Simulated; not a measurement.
# Monolayer InSe: surface electronic structure, part 3 of 4

Aim: the bands that angle-resolved photoemission would see on monolayer InSe, and the vacuum level. Spin–orbit coupling is left out of the bands unless a step names it.

What experiments report for this system:
- Band energy, depth of valence band inversion: VBM (along Gamma-K) above the upper valence band at Gamma: 50 meV (micro-ARPES; exfoliated monolayer under graphene; 100 K; Noisy data; graphene-covered monolayer; inversion depth small compared with its uncertainty). “Indirect to direct gap crossover in two-dimensional InSe revealed by ARPES”, 2019, arxiv:1901.06943.

DFT, PBEsol, plane-wave PAW, default files, scalar-relativistic.

So far. Step 3 (Bands by layer): The largest force component on a free atom is 0.063 eV/Å. The relaxation held a dispersion term that this run leaves out, so the two needn't agree; the term doesn't enter the levels.

## Step 4: Field of 0.05 V/Å

A field of 0.05 V/Å is put across the sheet, as a gate would, with the atoms held; the dipole correction keeps the images out.

Contents of input.yaml:

```yaml
crystal:
  lattice:
    - [3.9999999999, 0.0, 0.0]
    - [-2.0, 3.4641016151, 0.0]
    - [0.0, 0.0, 20.357712]
  atoms:
    - { symbol: Se, position: [0.3333333333, 0.6666666667, 0.6301631513] }
    - { symbol: In, position: [0.6666666667, 0.3333333333, 0.5676680796] }
    - { symbol: In, position: [0.6666666667, 0.3333333333, 0.4323987296] }
    - { symbol: Se, position: [0.3333333333, 0.6666666667, 0.3699358735] }
kpoints:
  mp_grid: { grid: [6, 6, 1] }
  band_path:
    path:
      - [0.3333333333333, 0.3333333333333, 0.0]
      - [0.0, 0.0, 0.0]
      - [0.5, 0.0, 0.0]
      - [0.3333333333333, 0.3333333333333, 0.0]
    npoints: 16
scf:
  occupations: { method: fermi_dirac, width: 0.02 }
  n_extra_bands: 8
hamiltonian:
  xc: pbesol
  pseudopotentials: { kind: paw }
output:
  forces: true
  write_potential: true
  volumetric_format: []
  fatbands: true
efield:
  axis: 3
  dipole_correction: true
  amplitude: 0.05
```

Run with:

```bash
dft run input.yaml --threads 4 --pin off --max-ram 11264MiB --backend cpu --events-out ev --progress --plain --runs-dir out
```

Numbers of over 12 decimals in the logs are rounded to 6 here.

The program printed:

```text
[...]
Crystal: 4 atoms, lattice volume = 282.085 Å³
Basis set: ecut = 420 eV, 5553 PW (Γ), exchange–correlation on 54×54×288 points (8 copies of the dense FFT grid, shifted against one another)
Bands: 37, of which v1, the nominal top of the filled ones, is band 29 counted from 1 (28 counted from 0)
Symmetry: 6 space group operations
[...]
k-points: 7 of 36 (time reversal used)
[...]
SCF iter   1: F=—  HF=-21901.592395 eV  |F-HF|=—  |Δ(HF+E_count)|=         —  Δρ=1.90e-2  dr2=1.76e0  ethr=3.02e-3  p=0.029 e·Å  D=1.83e-2 V/Å  ΔV_dip=-0.37 eV  dr2_dipole=4.19e-5  V_vac-E_F(+/−)=6.01/5.51 eV  ⟨swp⟩=1.0  Hψ=1553  notcnv=0
efield: sawtooth ramp at fractional position 0.9500 (placed from the atoms, in the widest stretch of the axis that holds none; the zero of the levels goes with the place), width 0.1000; the density the first Hamiltonian is built on has a dipole p = 0.029 e·Å; the dipole correction subtracts the counter field D = 1.83e-2 V/Å, which shifts the + side's vacuum level by -0.37 eV against the − side's; the planar-averaged density in the ramp window peaks in size at 1.0e-5 e/Å³
[...]
SCF iter   2: F=—  HF=-21901.170621 eV  |F-HF|=—  |Δ(HF+E_count)|=   4.22e-1  Δρ=9.35e-3  dr2=3.88e-1  ethr=3.02e-3  p=0.025 e·Å  D=1.62e-2 V/Å  ΔV_dip=-0.33 eV  dr2_dipole=1.47e-4  V_vac-E_F(+/−)=5.97/5.43 eV  ⟨swp⟩=3.9  Hψ=476  notcnv=0
[...]
SCF iter   9: F=-21901.107366 eV  HF=-21901.107366 eV  |F-HF|=2.28e-8  |Δ(HF+E_count)|=   8.53e-8  Δρ=4.19e-6  dr2=4.27e-8  ethr=1.72e-10  p=0.027 e·Å  D=1.76e-2 V/Å  ΔV_dip=-0.36 eV  dr2_dipole=6.52e-10  V_vac-E_F(+/−)=5.40/4.87 eV  ⟨swp⟩=18.0  Hψ=2548  notcnv=0
SCF 1 converged in 9 iterations: F = -21901.107366 eV  dr2 = 4.27e-8
[...]
efield: sawtooth ramp at fractional position 0.9500 (kept from the solve that this one continues, or follows in the run), width 0.1000; the density the first Hamiltonian is built on has a dipole p = 0.027 e·Å; the dipole correction subtracts the counter field D = 1.76e-2 V/Å, which shifts the + side's vacuum level by -0.36 eV against the − side's; the planar-averaged density in the ramp window peaks in size at 9.9e-6 e/Å³
[...]
SCF converged after 9 iterations
Free energy (F): -21901.107366 eV
[...]
Internal energy: -21901.107366 eV  (E = F + TS)
E sigma→0 (E₀):  -21901.107366 eV
Fermi energy:    -0.025405 eV
Dipole field:    D = 0.017562 V/Å  (p = 0.027377 e·Å, saw-weighted, corrected)
Work function:   not extracted (applied field tilts the vacuum); planar V_es + V_field profile in the machine report
Levels:          The Fermi level and band energies are counted from a zero that moves with the ramp; work functions are not
[...]
--- Forces (eV/Å), atoms counted from 1 ---
  atom   1  Se    -0.00000000    -0.00000000     0.05249588
  atom   2  In    -0.00000000     0.00000000     0.05564628
  atom   3  In    -0.00000000     0.00000000    -0.03479582
  atom   4  Se    -0.00000000    -0.00000000    -0.07332758
  max |Σ_I F_I| component: 1.88e-5 eV/Å
--- Band table (eV; the first three rows and the last of 7) ---
  k-point 0: bands = [... 25 lower, -1.3530, -1.2682, -1.2682, -0.9271, 0.7658, 1.9174, 4.1835, 4.1835, ... 4 higher]
  k-point 1: bands = [... 25 lower, -2.3349, -1.6760, -1.5539, -0.8525, 1.7451, 2.5850, 3.5456, 4.4150, ... 4 higher]
  k-point 2: bands = [... 25 lower, -2.6111, -2.2140, -2.0373, -1.2157, 1.5825, 1.8391, 3.6715, 3.9467, ... 4 higher]
  k-point 6: bands = [... 25 lower, -3.7353, -2.6618, -2.1624, -1.9848, 1.6542, 2.3933, 3.1997, 4.2070, ... 4 higher]
```

Elapsed: 11 s, on 4 threads of Arm Neoverse V2, shared host; peak memory 0.67 GiB; 41 s of CPU time.

This step gave:

```
free energy                         : -21901.1074 eV
Fermi energy                        : -0.02541 eV
symmetry operations                 : 6
gap on the path                     : 1.615 eV
least direct gap on the path        : 1.693 eV
valence top on path                 : 0.0029 eV
dipole of the cell along the normal : 0.027 e*A
```

Electronic bands along the path, in eV, zero at the valence-band maximum; v1 is the highest filled band, c1 the lowest empty one:

| point | v4 | v3 | v2 | v1 | c1 | c2 |
| --- | --- | --- | --- | --- | --- | --- |
| K | -2.88 | -1.81 | -1.31 | -1.13 | 2.51 | 3.25 |
| halfway | -1.72 | -1.67 | -1.43 | -0.14 | 3.17 | 3.30 |
| Γ | -0.50 | -0.42 | -0.42 | -0.07 | 1.62 | 2.77 |
| halfway | -1.78 | -1.11 | -0.95 | -0.09 | 2.83 | 2.85 |
| M | -1.59 | -1.58 | -1.40 | -0.98 | 2.26 | 2.37 |
| halfway | -2.28 | -1.97 | -1.39 | -0.99 | 2.64 | 2.93 |
| K | -2.88 | -1.81 | -1.31 | -1.13 | 2.51 | 3.25 |

The electronic bands as a text plot (rows in eV):

```
    3.6 |              ++++          +++
    3.3 |++++++++++++++    ++       +   +                    ++++
    2.9 |     +++     ++++   +++++++     +++++           ++++
    2.5 |+++++            +           +++   +++++++++++++++++++++
    2.2 |                  ++       ++         +++++++++
    1.8 |                    +++ +++
    1.5 |                       +
    1.1 |
    0.7 |
    0.4 |
    0.0 |           *************************
   -0.4 |       ****         ********        **
   -0.7 |    ***         ******* *********     ****
   -1.1 |****         **** **       **   ********  **************
   -1.5 |**************  **          ****    ********************
   -1.8 |****    *********              **********    ***********
   -2.2 |    ******   ***                *               **
   -2.6 |  ***********                    ****   *************
   -2.9 |*****               ********         ***          ******
   -3.3 |**            ******        *****                    ***
   -3.7 |             *                   **
   -4.0 |          ***                      **
   -4.4 |       ***                           ***
   -4.7 |*******                                 ****************
         K                      Γ                    M          K
```

The two runs compared:

```
              quantity  this run  base run  difference
gap on the k-mesh (eV)    1.6183    1.6184     -7.2e-5
```

The path shows an indirect gap of 1.62 eV (valence top between K and Γ, conduction bottom at Γ). The least direct gap is 1.69 eV.

## Step 5: Field of 0.1 V/Å

A field of 0.1 V/Å is put across the sheet, as a gate would, with the atoms held; the dipole correction keeps the images out.

Changes to input.yaml since step 4:

```diff
@@ -33,2 +33,2 @@
   dipole_correction: true
-  amplitude: 0.05
+  amplitude: 0.1
```

The program printed:

```text
[...]
Crystal: 4 atoms, lattice volume = 282.085 Å³
Basis set: ecut = 420 eV, 5553 PW (Γ), exchange–correlation on 54×54×288 points (8 copies of the dense FFT grid, shifted against one another)
Bands: 37, of which v1, the nominal top of the filled ones, is band 29 counted from 1 (28 counted from 0)
Symmetry: 6 space group operations
[...]
k-points: 7 of 36 (time reversal used)
[...]
SCF iter  10: F=-21901.109425 eV  HF=-21901.109425 eV  |F-HF|=2.51e-9  |Δ(HF+E_count)|=   3.99e-8  Δρ=1.56e-6  dr2=5.64e-9  ethr=1.72e-10  p=0.055 e·Å  D=3.53e-2 V/Å  ΔV_dip=-0.72 eV  dr2_dipole=2.94e-10  V_vac-E_F(+/−)=5.64/4.60 eV  ⟨swp⟩=17.1  Hψ=2079  notcnv=0
SCF 1 converged in 10 iterations: F = -21901.109425 eV  dr2 = 5.64e-9
[...]
SCF converged after 10 iterations
Free energy (F): -21901.109425 eV
[...]
Internal energy: -21901.109425 eV  (E = F + TS)
E sigma→0 (E₀):  -21901.109425 eV
Fermi energy:    -0.025769 eV
Dipole field:    D = 0.035235 V/Å  (p = 0.054928 e·Å, saw-weighted, corrected)
Work function:   not extracted (applied field tilts the vacuum); planar V_es + V_field profile in the machine report
[...]
--- Forces (eV/Å), atoms counted from 1 ---
  atom   1  Se    -0.00000000    -0.00000000     0.04456256
  atom   2  In    -0.00000000     0.00000000     0.06392448
  atom   3  In     0.00000000     0.00000000    -0.02665715
  atom   4  Se    -0.00000000    -0.00000000    -0.08180961
  max |Σ_I F_I| component: 2.03e-5 eV/Å
--- Band table (eV; the first three rows and the last of 7) ---
  k-point 0: bands = [... 25 lower, -1.3563, -1.2655, -1.2655, -0.9276, 0.7653, 1.9173, 4.1831, 4.1831, ... 4 higher]
  k-point 1: bands = [... 25 lower, -2.3340, -1.6784, -1.5521, -0.8528, 1.7445, 2.5847, 3.5449, 4.4146, ... 4 higher]
  k-point 2: bands = [... 25 lower, -2.6112, -2.2157, -2.0362, -1.2159, 1.5818, 1.8392, 3.6710, 3.9462, ... 4 higher]
  k-point 6: bands = [... 25 lower, -3.7348, -2.6628, -2.1619, -1.9850, 1.6539, 2.3930, 3.1993, 4.2066, ... 4 higher]
```

Wall time 11 s (4 threads); peak memory 0.67 GiB.

Numbers from this step:

```
free energy                         : -21901.1094 eV
Fermi energy                        : -0.02577 eV
dipole of the cell along the normal : 0.055 e*A
```

The electronic bands at the labelled points (eV, zero at the valence-band maximum; v1 is the highest filled band, c1 the lowest empty one):

```csv
point,v4,v3,v2,v1,c1,c2
K,-2.88,-1.81,-1.31,-1.13,2.51,3.25
halfway,-1.72,-1.67,-1.43,-0.14,3.17,3.30
Γ,-0.50,-0.41,-0.41,-0.07,1.62,2.77
halfway,-1.78,-1.11,-0.95,-0.09,2.83,2.85
M,-1.60,-1.58,-1.40,-0.98,2.26,2.37
halfway,-2.28,-1.97,-1.39,-0.99,2.64,2.93
K,-2.88,-1.81,-1.31,-1.13,2.51,3.25
```

The electronic bands as a text plot (rows in eV):

```
    3.6 |              ++++          +++
    3.3 |++++++++++++++    ++       +   +                    ++++
    2.9 |     +++     ++++   +++++++     +++++           ++++
    2.5 |+++++            +           +++   +++++++++++++++++++++
    2.2 |                  ++       ++         +++++++++
    1.8 |                    +++ +++
    1.5 |                       +
    1.1 |
    0.7 |
    0.4 |
    0.0 |           *************************
   -0.4 |       ****         ********        **
   -0.7 |    ***         ******* *********     ****
   -1.1 |****         **** **       **   ********  **************
   -1.5 |**************  **          ****    ********************
   -1.8 |****    *********              **********    ***********
   -2.2 |    ******   ***                *               **
   -2.6 |  ***********                    ****   *************
   -2.9 |*****               ********         ***          ******
   -3.3 |**            ******        *****                    ***
   -3.7 |             *                   **
   -4.0 |          ***                      **
   -4.4 |       ***                           ***
   -4.7 |*******                                 ****************
         K                      Γ                    M          K
```

Side by side:

| quantity | this run | base run | difference |
| --- | --- | --- | --- |
| gap on the k-mesh (eV) | 1.6181 | 1.6184 | -2.4e-4 |

The value for the gap on the path stays at 1.62 eV, as in step 4 (changed since: field along the normal (V/Å) 0.1).

## Step 6: Field of 0.2 V/Å

A field of 0.2 V/Å is put across the sheet, as a gate would, with the atoms held; the dipole correction keeps the images out.

Changes to input.yaml since step 5:

```diff
@@ -33,2 +33,2 @@
   dipole_correction: true
-  amplitude: 0.1
+  amplitude: 0.2
```

The program printed:

```text
[...]
Crystal: 4 atoms, lattice volume = 282.085 Å³
Basis set: ecut = 420 eV, 5553 PW (Γ), exchange–correlation on 54×54×288 points (8 copies of the dense FFT grid, shifted against one another)
Bands: 37, of which v1, the nominal top of the filled ones, is band 29 counted from 1 (28 counted from 0)
Symmetry: 6 space group operations
[...]
k-points: 7 of 36 (time reversal used)
[...]
SCF iter   9: F=-21901.117674 eV  HF=-21901.117674 eV  |F-HF|=2.07e-8  |Δ(HF+E_count)|=   6.58e-7  Δρ=3.85e-6  dr2=4.89e-8  ethr=1.72e-10  p=0.110 e·Å  D=7.06e-2 V/Å  ΔV_dip=-1.44 eV  dr2_dipole=4.21e-9  V_vac-E_F(+/−)=6.12/4.04 eV  ⟨swp⟩=16.3  Hψ=2263  notcnv=0
SCF 1 converged in 9 iterations: F = -21901.117674 eV  dr2 = 4.89e-8
[...]
SCF converged after 9 iterations
Free energy (F): -21901.117674 eV
[...]
Internal energy: -21901.117674 eV  (E = F + TS)
E sigma→0 (E₀):  -21901.117674 eV
Fermi energy:    -0.027526 eV
Dipole field:    D = 0.070520 V/Å  (p = 0.109934 e·Å, saw-weighted, corrected)
Work function:   not extracted (applied field tilts the vacuum); planar V_es + V_field profile in the machine report
[...]
--- Forces (eV/Å), atoms counted from 1 ---
  atom   1  Se     0.00000000    -0.00000000     0.02919183
  atom   2  In     0.00000000     0.00000000     0.08066824
  atom   3  In    -0.00000000     0.00000000    -0.01060835
  atom   4  Se    -0.00000000    -0.00000000    -0.09920100
  max |Σ_I F_I| component: 5.07e-5 eV/Å
--- Band table (eV; the first three rows and the last of 7) ---
  k-point 0: bands = [... 25 lower, -1.3676, -1.2570, -1.2570, -0.9298, 0.7633, 1.9166, 4.1812, 4.1812, ... 4 higher]
  k-point 1: bands = [... 25 lower, -2.3310, -1.6872, -1.5461, -0.8543, 1.7420, 2.5831, 3.5416, 4.4038, ... 4 higher]
  k-point 2: bands = [... 25 lower, -2.6121, -2.2224, -2.0323, -1.2170, 1.5784, 1.8390, 3.6687, 3.9441, ... 4 higher]
  k-point 6: bands = [... 25 lower, -3.7334, -2.6673, -2.1604, -1.9865, 1.6521, 2.3914, 3.1975, 4.2048, ... 4 higher]
```

The job ended after 11 s (4 threads; peak memory 0.67 GiB; 41 s of CPU time).

This step gave:

| Property | Result |
| --- | --- |
| free energy | -21901.1177 eV |
| Fermi energy | -0.02753 eV |
| dipole of the cell along the normal | 0.11 e*A |

The electronic bands at the labelled points (eV, zero at the valence-band maximum; v1 is the highest filled band, c1 the lowest empty one):

| point | v4 | v3 | v2 | v1 | c1 | c2 |
| --- | --- | --- | --- | --- | --- | --- |
| K | -2.88 | -1.81 | -1.31 | -1.13 | 2.51 | 3.25 |
| halfway | -1.72 | -1.68 | -1.43 | -0.13 | 3.17 | 3.30 |
| Γ | -0.51 | -0.40 | -0.40 | -0.08 | 1.62 | 2.77 |
| halfway | -1.78 | -1.11 | -0.95 | -0.09 | 2.81 | 2.86 |
| M | -1.60 | -1.58 | -1.39 | -0.98 | 2.26 | 2.37 |
| halfway | -2.28 | -1.98 | -1.39 | -0.99 | 2.64 | 2.93 |
| K | -2.88 | -1.81 | -1.31 | -1.13 | 2.51 | 3.25 |

The electronic bands as a text plot (rows in eV):

```
    3.6 |              ++++          +++
    3.3 |++++++++++++++    ++       +   +                    ++++
    2.9 |     +++     ++++   +++++++     +++++           ++++
    2.5 |+++++            +           +++   +++++++++++++++++++++
    2.2 |                  ++       ++         +++++++++
    1.8 |                    +++ +++
    1.5 |                       +
    1.1 |
    0.7 |
    0.4 |
    0.0 |           *************************
   -0.4 |       ****       **********        **
   -0.7 |    ***         ******* *********     ****
   -1.1 |****         **** **       **   ********  **************
   -1.5 |**************  **          ****    ********************
   -1.8 |****    *********            ************    ***********
   -2.2 |    ******   ***                *               **
   -2.6 |  ***********                    ****   *************
   -2.9 |*****               ********         ***          ******
   -3.3 |**            ******        *****                    ***
   -3.6 |             *                   **
   -4.0 |          ***                      **
   -4.4 |       ***                           ***
   -4.7 |*******                                 ****************
         K                      Γ                    M          K
```

The two runs compared:

| quantity | this run | base run | difference |
| --- | --- | --- | --- |
| gap on the k-mesh (eV) | 1.6175 | 1.6184 | -8.4e-4 |

On this path the gap is indirect, 1.62 eV, with the valence top between K and Γ and the conduction bottom at Γ. The least direct gap is 1.69 eV.

## Step 7: Field of 0.3 V/Å

A field of 0.3 V/Å is put across the sheet, as a gate would, with the atoms held; the dipole correction keeps the images out.

Changes to input.yaml since step 6:

```diff
@@ -33,2 +33,2 @@
   dipole_correction: true
-  amplitude: 0.2
+  amplitude: 0.3
```

The program printed:

```text
[...]
Crystal: 4 atoms, lattice volume = 282.085 Å³
Basis set: ecut = 420 eV, 5553 PW (Γ), exchange–correlation on 54×54×288 points (8 copies of the dense FFT grid, shifted against one another)
Bands: 37, of which v1, the nominal top of the filled ones, is band 29 counted from 1 (28 counted from 0)
Symmetry: 6 space group operations
[...]
k-points: 7 of 36 (time reversal used)
[...]
SCF iter   9: F=-21901.131433 eV  HF=-21901.131433 eV  |F-HF|=5.46e-8  |Δ(HF+E_count)|=   6.26e-7  Δρ=4.89e-6  dr2=7.08e-8  ethr=1.72e-10  p=0.165 e·Å  D=1.06e-1 V/Å  ΔV_dip=-2.16 eV  dr2_dipole=1.16e-9  V_vac-E_F(+/−)=6.61/3.49 eV  ⟨swp⟩=17.3  Hψ=2231  notcnv=0
SCF 1 converged in 9 iterations: F = -21901.131433 eV  dr2 = 7.08e-8
[...]
SCF converged after 9 iterations
Free energy (F): -21901.131433 eV
[...]
Internal energy: -21901.131433 eV  (E = F + TS)
E sigma→0 (E₀):  -21901.131433 eV
Fermi energy:    -0.030385 eV
Dipole field:    D = 0.105900 V/Å  (p = 0.165087 e·Å, saw-weighted, corrected)
Work function:   not extracted (applied field tilts the vacuum); planar V_es + V_field profile in the machine report
[...]
--- Forces (eV/Å), atoms counted from 1 ---
  atom   1  Se     0.00000000    -0.00000000     0.01452393
  atom   2  In     0.00000000     0.00000000     0.09762304
  atom   3  In     0.00000000     0.00000000     0.00523162
  atom   4  Se    -0.00000000    -0.00000000    -0.11733022
  max |Σ_I F_I| component: 4.84e-5 eV/Å
--- Band table (eV; the first three rows and the last of 7) ---
  k-point 0: bands = [... 25 lower, -1.3832, -1.2460, -1.2460, -0.9333, 0.7599, 1.9154, 4.0078, 4.1782, ... 4 higher]
  k-point 1: bands = [... 25 lower, -2.3262, -1.7002, -1.5377, -0.8566, 1.7379, 2.5805, 3.5355, 4.2699, ... 4 higher]
  k-point 2: bands = [... 25 lower, -2.6135, -2.2327, -2.0265, -1.2189, 1.5730, 1.8386, 3.6648, 3.9404, ... 4 higher]
  k-point 6: bands = [... 25 lower, -3.7311, -2.6745, -2.1578, -1.9888, 1.6492, 2.3887, 3.1945, 4.2019, ... 4 higher]
```

Wall time 11 s (4 threads); peak memory 0.68 GiB.

Numbers from this step:

```yaml
free_energy: -21901.1314 eV
fermi_energy: -0.03038 eV
gap_on_the_k_mesh: 1.617 eV
gap_on_the_path: 1.614 eV
valence_top_on_path: 0.0028 eV
dipole_of_the_cell_along_the_normal: 0.165 e*A
```

Electronic bands along the path, in eV, zero at the valence-band maximum; v1 is the highest filled band, c1 the lowest empty one:

| point | v4 | v3 | v2 | v1 | c1 | c2 |
| --- | --- | --- | --- | --- | --- | --- |
| K | -2.88 | -1.82 | -1.30 | -1.13 | 2.51 | 3.25 |
| halfway | -1.72 | -1.68 | -1.42 | -0.13 | 3.17 | 3.30 |
| Γ | -0.53 | -0.39 | -0.39 | -0.08 | 1.62 | 2.77 |
| halfway | -1.78 | -1.12 | -0.94 | -0.08 | 2.80 | 2.87 |
| M | -1.61 | -1.58 | -1.38 | -0.98 | 2.25 | 2.37 |
| halfway | -2.27 | -1.98 | -1.39 | -0.99 | 2.64 | 2.93 |
| K | -2.88 | -1.82 | -1.30 | -1.13 | 2.51 | 3.25 |

The electronic bands as a text plot (rows in eV):

```
    3.6 |              ++++          +++
    3.3 |++++++++++++++    ++       +   +                    ++++
    2.9 |     +++     ++++   +++++++     +++++           ++++
    2.5 |+++++            +           +++   +++++++++++++++++++++
    2.2 |                  ++       ++         +++++++++
    1.8 |                    +++ +++
    1.5 |                       +
    1.1 |
    0.7 |
    0.4 |
    0.0 |           *************************
   -0.4 |       ****       **********        **
   -0.7 |    ***         ******* *********     ****
   -1.1 |****         **** **       **   ********  **************
   -1.5 |**************  **          ****    ********************
   -1.8 |****    *********            ************    ***********
   -2.2 |    ******   ***                *               **
   -2.6 |  ***********                    ****   *************
   -2.9 |*****               ********         ***          ******
   -3.3 |**            ******        ****                     ***
   -3.6 |             *                  ***
   -4.0 |          ***                      **
   -4.4 |       ***                           ***
   -4.7 |*******                                 ****************
         K                      Γ                    M          K
```

Side by side:

```
              quantity  this run  base run  difference
gap on the k-mesh (eV)    1.6165    1.6184    -0.00184
```

Between step 4 and this run (field along the normal (V/Å) 0.3) the value for the gap on the path moves from 1.62 eV to 1.61 eV.

(Part 3 of 4 ends here.)

[Logs are printed without paths, hosts, clocks, repeated set-up lines and the standing remarks that a program may print on its own settings, such as how far it seeks lower states.]

[Hosts, paths, dates, database ids (printed as entryN), source tags and the programs' standing remarks are cut or masked in the printed files.]

[Maps of the electrostatic potential energy from the program leave out the sawtooth potential of an applied field or a dipole correction, so their vacuum need not be flat; work functions include it.]
